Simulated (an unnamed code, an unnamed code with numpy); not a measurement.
# Band extrema and thermoelectric coefficients of TlBr, part 2 of 2

Wanted: the gap, valleys, effective masses and constant-relaxation-time transport of TlBr.

unnamed code; DFT PBE, scalar-relativistic, plane waves, PseudoDojo norm-conserving pseudopotentials.

So far, gap on the ground-state mesh (eV): 1.86 in steps 2, 3 and 4.

## (7) Effective masses

The curvature is taken from levels at small steps around each extremum, in 13 directions and at two step lengths.

input.yaml reads:

```yaml
crystal:
  lattice:
    - [3.98, 0.0, 0.0]
    - [0.0, 3.98, 0.0]
    - [0.0, 0.0, 3.98]
  atoms:
    - { symbol: Tl, position: [0.0, 0.0, 0.0] }
    - { symbol: Br, position: [0.5, 0.5, 0.5] }
kpoints:
  mp_grid: { grid: [8, 8, 8] }
hamiltonian:
  xc: pbe
  pseudopotentials: { kind: nc, accuracy: standard }
scf:
  occupations: { method: gaussian, width: 0.01 }
  n_extra_bands: 8
output:
  eigenvalues: true
  eigenstates:
    kpoints:
      - [0.0, 0.0, -0.5]
      - [0.005067493, 0.0, -0.5]
      - [0.0, 0.005067493, -0.5]
      - [0.0, 0.0, -0.494932507]
      - [0.003583259, 0.003583259, -0.5]
      - [0.003583259, -0.003583259, -0.5]
      - [0.003583259, 0.0, -0.496416741]
      - [0.003583259, 0.0, -0.503583259]
      [... 204 more points cut here ...]
checkpoint:
  read: start.run
  write: ck
  compress: false
  write_wavefunctions: false
  write_every: 100000
```

On the command line:

```bash
$ dft run input.yaml --threads 4 --pin off --max-ram 9216MiB --backend cpu --events-out ev --progress --plain --runs-dir out
```

Numbers of over 12 decimals in the logs are rounded to 6 here.

Output:

```text
[...]
Crystal: 2 atoms, lattice volume = 63.045 Å³
Basis set: ecut = 820 eV, 3407 PW (Γ)
Bands: 18, of which v1, the nominal top of the filled ones, is band 10 counted from 1 (9 counted from 0)
Symmetry: 48 space group operations
[...]
k-points: 35 of 512
[...]
SCF iter   2: F=-2077.975238 eV  HF=-2077.975238 eV  |F-HF|=1.09e-9  |Δ(HF+E_count)|=   6.33e-9  Δρ=1.48e-6  dr2=1.09e-9  ethr=2.71e-11  ⟨swp⟩=5.7  Hψ=2519  notcnv=0
SCF 1 converged in 2 iterations: F = -2077.975238 eV  dr2 = 1.09e-9
[...]
SCF converged after 2 iterations
Free energy (F): -2077.975238 eV
[...]
Internal energy: -2077.975238 eV  (E = F + TS)
E sigma→0 (E₀):  -2077.975238 eV
Fermi energy:    6.257615 eV
[...]
--- Band table (eV; the first three rows and the last of 35) ---
  k-point 0: bands = [... 6 lower, 0.6768, 4.0265, 4.0265, 4.0265, 12.3468, 12.3468, 12.5514, 12.5514, ... 4 higher]
  k-point 1: bands = [... 6 lower, 0.5424, 4.0930, 4.0930, 4.1118, 11.0909, 12.3338, 12.3338, 12.4441, ... 4 higher]
  k-point 2: bands = [... 6 lower, 0.2242, 4.2620, 4.2620, 4.4078, 9.4092, 11.8138, 11.8138, 12.7230, ... 4 higher]
  k-point 34: bands = [... 6 lower, 2.5697, 3.4102, 3.4102, 3.4102, 7.4746, 7.4746, 7.4746, 18.1396, ... 4 higher]
```

Elapsed: 18 s, on 4 threads of Intel Xeon at 2.50GHz (Skylake/Cascade Lake), shared host; peak memory 0.57 GiB; 51 s of CPU time.

This step gave:

* gap: 1.864 eV
* least direct gap at the extrema: 1.864 eV

Principal masses from central differences at 0.008 and 0.03 1/Å; none where several bands meet, where no mass tensor could be fitted or where the gap at the point is too small for a parabola. Band extrema:

| band | point | k1 | k2 | k3 | valleys in the zone | degeneracy | E - E_VBM (eV) | direct gap there (eV) | m1 (m_e) | m2 (m_e) | m3 (m_e) | DOS mass of one valley (m_e) | conductivity mass (m_e) | non-parabolicity (1/eV) |
| --- | --- | --- | --- | --- | --- | --- | --- | --- | --- | --- | --- | --- | --- | --- |
| conduction | X | 0 | 0 | -0.5 | 3 | 1 | 1.864 | 1.864 | 0.162 | 0.226 | 0.226 | 0.202 | 0.199 | - |
| conduction | R | -0.5 | -0.5 | -0.5 | 1 | 3 | 2.149 | 4.064 | - | - | - | - | - | - |
| valence | X | 0 | 0 | -0.5 | 3 | 1 | 0 | 1.864 | 0.258 | 0.474 | 0.474 | 0.387 | 0.371 | - |
| valence | Γ-R 0.37 | 0.184 | 0.184 | 0.1844 | 8 | 1 | -0.2366 | 4.96 | 0.321 | 2.91 | 2.93 | 1.4 | 0.788 | - |

Cartesian directions of the cell. Directional masses, by row:

| band | point | branch from the edge | offset from the edge (eV) | m along 100 (m_e) | m along 010 (m_e) | m along 001 (m_e) | m along 110 (m_e) | m along 101 (m_e) | m along 011 (m_e) | m along 111 (m_e) |
| --- | --- | --- | --- | --- | --- | --- | --- | --- | --- | --- |
| conduction | X | 1 | 0 | 0.226 | 0.226 | 0.162 | 0.226 | 0.188 | 0.188 | 0.199 |
| conduction | R | 1 | 0 | 0.367 | 0.367 | 0.367 | 0.834 | 0.834 | 0.834 | 0.586 |
| conduction | R | 2 | 0 | 0.367 | 0.367 | 0.367 | 0.367 | 0.367 | 0.367 | 0.586 |
| conduction | R | 3 | 0 | 0.251 | 0.251 | 0.251 | 0.182 | 0.182 | 0.182 | 0.166 |
| valence | X | 1 | 0 | 0.474 | 0.474 | 0.258 | 0.474 | 0.334 | 0.334 | 0.371 |
| valence | Γ-R 0.37 | 1 | 0 | 0.789 | 0.789 | 0.789 | 0.456 | 0.456 | 0.456 | 0.32 |

The band alignment (eV, zero at the valence-band maximum):

|  | energy (eV) |
| --- | --- |
| conduction X | 1.86 |
| conduction R | 2.15 |
| conduction R | 2.15 |
| conduction R | 2.15 |
| valence X | 0.00 |
| valence Γ-R 0.37 | -0.24 |

The refined gap is 1.864 eV, within a few meV of the value on the ground-state mesh. Spin–orbit coupling is left out, and with these heavy atoms it can move the edges and change the masses.

## (8) Boltzmann transport at constant relaxation time

Boltzmann transport with one relaxation time: doping only moves the chemical potential, and τ drops out of the Seebeck and Hall coefficients.

This step: DFT PBE, scalar-relativistic, plane waves, PseudoDojo norm-conserving pseudopotentials (unnamed code with numpy post-processing).

Numbers from this step:

- hole density-of-states mass at 300 K: 0.915 m_e, all valleys
- electron density-of-states mass at 300 K: 0.428 m_e, all valleys; rough where light
- gap used: 1.864 eV

Rigid bands, constant relaxation time; rows that the mesh does not resolve are left out; x, y and z agree. Transport, by row, the first 40 of 47 rows:

| T (K) | doping (cm^-3, + holes) | mu - E_VBM (eV) | S x (uV/K) | sigma/tau x (1/(Ω m s)) | kappa_e/tau x (W/(m K s)) | S² sigma/tau x (W/(m K² s)) | R_H, B along z (cm³/C) | Lorenz number (1e-8 V²/K²) | conductivity mass (m_e) | minority/majority carriers | mean S with tau ~ 1/DOS (uV/K) |
| --- | --- | --- | --- | --- | --- | --- | --- | --- | --- | --- | --- |
| 300 | -1.00e21 | 2.362 | -31.1 | 8.33e19 | 5.90e14 | 8.07e10 | -0.00635 | 2.36 | 0.338 | 4.50e-42 | -13.5 |
| 300 | -3.00e20 | 2.178 | -43.4 | 3.13e19 | 2.35e14 | 5.89e10 | -0.0208 | 2.51 | 0.27 | 1.90e-38 | 11 |
| 300 | -1.00e20 | 2.033 | -62.4 | 1.20e19 | 8.34e13 | 4.66e10 | -0.0617 | 2.32 | 0.235 | 1.60e-35 | -33.2 |
| 300 | -1.00e19 | 1.885 | -195.1 | 1.32e18 | 7.72e12 | 5.04e10 | -0.615 | 1.94 | 0.213 | 4.70e-32 | -154.3 |
| 300 | -3.00e18 | 1.845 | -291.1 | 4.02e17 | 2.26e12 | 3.41e10 | -2.05 | 1.87 | 0.21 | 7.30e-31 | -247.5 |
| 300 | -1.00e18 | 1.815 | -383.5 | 1.34e17 | 7.46e11 | 1.98e10 | -6.14 | 1.85 | 0.209 | 7.20e-30 | -338.7 |
| 300 | -1.00e17 | 1.754 | -580.8 | 1.35e16 | 7.43e10 | 4.55e9 | -61.4 | 1.84 | 0.209 | 7.60e-28 | -535.4 |
| 300 | 1.00e17 | 0.1393 | 677.3 | 6.27e15 | 3.56e10 | 2.88e9 | 59.5 | 1.89 | 0.449 | 7.60e-28 | 616.3 |
| 300 | 1.00e18 | 0.0795 | 479.2 | 6.26e16 | 3.57e11 | 1.44e10 | 5.95 | 1.9 | 0.45 | 7.50e-30 | 418.5 |
| 300 | 3.00e18 | 0.0503 | 385.4 | 1.88e17 | 1.07e12 | 2.79e10 | 1.98 | 1.91 | 0.451 | 8.10e-31 | 325 |
| 300 | 1.00e19 | 0.0164 | 284.7 | 6.20e17 | 3.61e12 | 5.03e10 | 0.595 | 1.94 | 0.454 | 6.50e-32 | 225.3 |
| 300 | 3.00e19 | -0.0195 | 198.1 | 1.82e18 | 1.11e13 | 7.15e10 | 0.198 | 2.03 | 0.464 | 5.40e-33 | 141.3 |
| 300 | 1.00e20 | -0.0738 | 119.3 | 5.66e18 | 3.91e13 | 8.06e10 | 0.0582 | 2.3 | 0.498 | 2.00e-34 | 65.7 |
| 300 | 3.00e20 | -0.148 | 84.7 | 1.44e19 | 1.28e14 | 1.03e11 | 0.0173 | 2.97 | 0.587 | 3.80e-36 | 12.2 |
| 300 | 1.00e21 | -0.2311 | 108.7 | 3.73e19 | 3.35e14 | 4.40e11 | 0.0028 | 3 | 0.756 | 4.50e-38 | -37.9 |
| 600 | -1.00e21 | 2.354 | -60.2 | 8.19e19 | 1.16e15 | 2.97e11 | -0.00642 | 2.35 | 0.344 | 1.40e-21 | -20.7 |
| 600 | -3.00e20 | 2.156 | -87.5 | 3.02e19 | 4.55e14 | 2.31e11 | -0.0211 | 2.51 | 0.28 | 2.20e-19 | -10.5 |
| 600 | -1.00e20 | 2.014 | -123.7 | 1.15e19 | 1.61e14 | 1.76e11 | -0.0623 | 2.34 | 0.245 | 1.00e-17 | -65.2 |
| 600 | -3.00e19 | 1.905 | -199.5 | 3.66e18 | 4.63e13 | 1.46e11 | -0.207 | 2.1 | 0.231 | 2.80e-16 | -144.5 |
| 600 | -1.00e19 | 1.833 | -285.2 | 1.25e18 | 1.50e13 | 1.01e11 | -0.62 | 2.01 | 0.226 | 3.40e-15 | -229.9 |
| 600 | -3.00e18 | 1.765 | -385.7 | 3.77e17 | 4.47e12 | 5.60e10 | -2.06 | 1.98 | 0.224 | 4.20e-14 | -330.1 |
| 600 | -1.00e18 | 1.707 | -479.4 | 1.26e17 | 1.48e12 | 2.89e10 | -6.19 | 1.97 | 0.224 | 3.90e-13 | -423.7 |
| 600 | -1.00e17 | 1.587 | -677.4 | 1.26e16 | 1.48e11 | 5.78e9 | -61.9 | 1.96 | 0.224 | 3.90e-11 | -621.6 |
| 600 | 1.00e17 | 0.3482 | 829 | 4.98e15 | 8.86e10 | 3.42e9 | 54.8 | 2.96 | 0.566 | 3.90e-11 | 717.7 |
| 600 | 1.00e18 | 0.229 | 630.9 | 4.98e16 | 8.86e11 | 1.98e10 | 5.48 | 2.97 | 0.566 | 3.90e-13 | 519.5 |
| 600 | 3.00e18 | 0.1719 | 536.8 | 1.49e17 | 2.66e12 | 4.30e10 | 1.82 | 2.97 | 0.567 | 4.30e-14 | 425.2 |
| 600 | 1.00e19 | 0.1086 | 435 | 4.94e17 | 8.85e12 | 9.36e10 | 0.545 | 2.98 | 0.57 | 3.80e-15 | 322.7 |
| 600 | 3.00e19 | 0.0488 | 345.9 | 1.46e18 | 2.64e13 | 1.75e11 | 0.179 | 3.01 | 0.579 | 4.00e-16 | 231.5 |
| 600 | 1.00e20 | -0.0227 | 260.2 | 4.64e18 | 8.57e13 | 3.14e11 | 0.0511 | 3.08 | 0.607 | 3.00e-17 | 138.6 |
| 600 | 3.00e20 | -0.0978 | 205.5 | 1.26e19 | 2.30e14 | 5.31e11 | 0.0145 | 3.04 | 0.672 | 2.40e-18 | 67.5 |
| 600 | 1.00e21 | -0.1903 | 168 | 3.59e19 | 5.19e14 | 1.01e12 | 0.00251 | 2.41 | 0.786 | 1.20e-19 | 20.5 |
| 900 | -1.00e21 | 2.339 | -86.7 | 8.05e19 | 1.67e15 | 6.05e11 | -0.00646 | 2.3 | 0.35 | 2.00e-14 | -27.3 |
| 900 | -3.00e20 | 2.126 | -128.8 | 2.89e19 | 6.34e14 | 4.79e11 | -0.0214 | 2.44 | 0.293 | 1.00e-12 | -37.9 |
| 900 | -1.00e20 | 1.978 | -181.3 | 1.08e19 | 2.31e14 | 3.54e11 | -0.0634 | 2.38 | 0.262 | 2.10e-11 | -99.8 |
| 900 | -3.00e19 | 1.852 | -264.9 | 3.40e18 | 6.95e13 | 2.39e11 | -0.21 | 2.27 | 0.248 | 3.50e-10 | -189 |
| 900 | -1.00e19 | 1.756 | -353.3 | 1.15e18 | 2.31e13 | 1.44e11 | -0.63 | 2.22 | 0.244 | 3.60e-9 | -278.8 |
| 900 | -3.00e18 | 1.659 | -454.7 | 3.48e17 | 6.90e12 | 7.20e10 | -2.1 | 2.2 | 0.243 | 4.20e-8 | -380.7 |
| 900 | -1.00e18 | 1.573 | -548.8 | 1.16e17 | 2.30e12 | 3.50e10 | -6.3 | 2.2 | 0.242 | 3.80e-7 | -474.9 |
| 900 | -1.00e17 | 1.394 | -746.9 | 1.16e16 | 2.31e11 | 6.49e9 | -62.9 | 2.2 | 0.242 | 3.80e-5 | -673.1 |
| 900 | 1.00e17 | 0.6052 | 946.8 | 3.96e15 | 9.09e10 | 3.55e9 | 40.8 | 2.55 | 0.711 | 3.80e-5 | 801.4 |

Mean of the diagonal. Table of Seebeck coefficient by p-type doping:

| p-type doping (cm^-3) | 300 K (μV/K) | 600 K (μV/K) | 900 K (μV/K) |
| --- | --- | --- | --- |
| 1.0e17 | 677 | 829 | 947 |
| 1.0e18 | 479 | 631 | 749 |
| 3.0e18 | 385 | 537 | 654 |
| 1.0e19 | 285 | 435 | 551 |
| 3.0e19 | 198 | 346 | 459 |
| 1.0e20 | 119 | 260 | 362 |
| 3.0e20 | 84.7 | 206 | 282 |
| 1.0e21 | 109 | 168 | 207 |

The density of states has structure finer than the step of the table below, so its rows give means over 0.2 eV, whole bins alone (the curve runs from -1.5 to 3.36 eV). Peaks (eV: height): -1.48: 3.02, -1.28: 3.50, -0.88: 4.25, -0.30: 3.13.

Table of density of states by energy, zero at the valence-band maximum; means over each step:

energy (eV), density of states (states/eV/cell) and a bar:
```
     -1.4       2.69 ######################
     -1.2       3.27 ###########################
     -1.0       3.68 ##############################
     -0.8       3.24 ##########################
     -0.6       1.20 ##########
     -0.4       2.01 ################
     -0.2       0.85 #######
      0.0       0.04 
      0.2       0.00 
      0.4       0.00 
      0.6       0.00 
      0.8       0.00 
      1.0       0.00 
      1.2       0.00 
      1.4       0.00 
      1.6       0.00 
      1.8       0.00 
      2.0       0.05 
      2.2       0.17 #
      2.4       0.35 ###
      2.6       0.50 ####
      2.8       0.66 #####
      3.0       0.83 #######
      3.2       1.05 #########
```

Settings: bands on 12×12×12 points, 599 star functions (5 a point), sums on 77×77×77; no shift of the gap.

The thermal density-of-states mass of electrons, 0.43 mₑ, agrees with 0.42 mₑ from the curvature and the valley count.

## (9) Summary of results

* gap: 1.864 eV, direct
* valence-band maximum: X
* conduction-band minimum: X
* electron masses (mₑ): 0.162, 0.226, 0.226
* electron valleys: 3
* hole masses (mₑ): 0.258, 0.474, 0.474
* hole valleys: 3
* Seebeck coefficient at 300 K, n-type 1e19 cm⁻³ (x, y, z): -195, -195, -195 µV/K
* Seebeck coefficient at 300 K, p-type 1e19 cm⁻³ (x, y, z): 285, 285, 285 µV/K

**Reading.** TlBr has a direct gap of 1.86 eV at this level, from X to X, with conductivity masses of 0.20 mₑ (from the curvature) for electrons and 0.37 mₑ for holes. At 1e20 cm⁻³ and 300 K the power factor over τ is larger for holes, by a factor of 1.7; equal relaxation times are assumed, which favours heavy bands. Between 1e17 and 1e18 cm⁻³ the Seebeck coefficient of holes falls by 198 µV/K, the (k/e) ln 10 = 198 µV/K a decade of a non-degenerate gas. Semilocal functionals usually give gaps that are too small, and light masses that are too light along with them. Spin–orbit coupling is left out, which can shift and split bands of the heavier elements. The cell is held at the given size, where this functional leaves a pressure of 1.2 GPa; gaps, masses and elastic constants belong to that cell.

[Launcher and loader lines and one remark on files are left out of these logs.]

[Logs are printed without paths, hosts, clocks, repeated set-up lines and the standing remarks that a program may print on its own settings, such as how far it seeks lower states.]

[Hosts, paths, dates, database ids (printed as entryN), source tags and the programs' standing remarks are cut or masked in the printed files.]
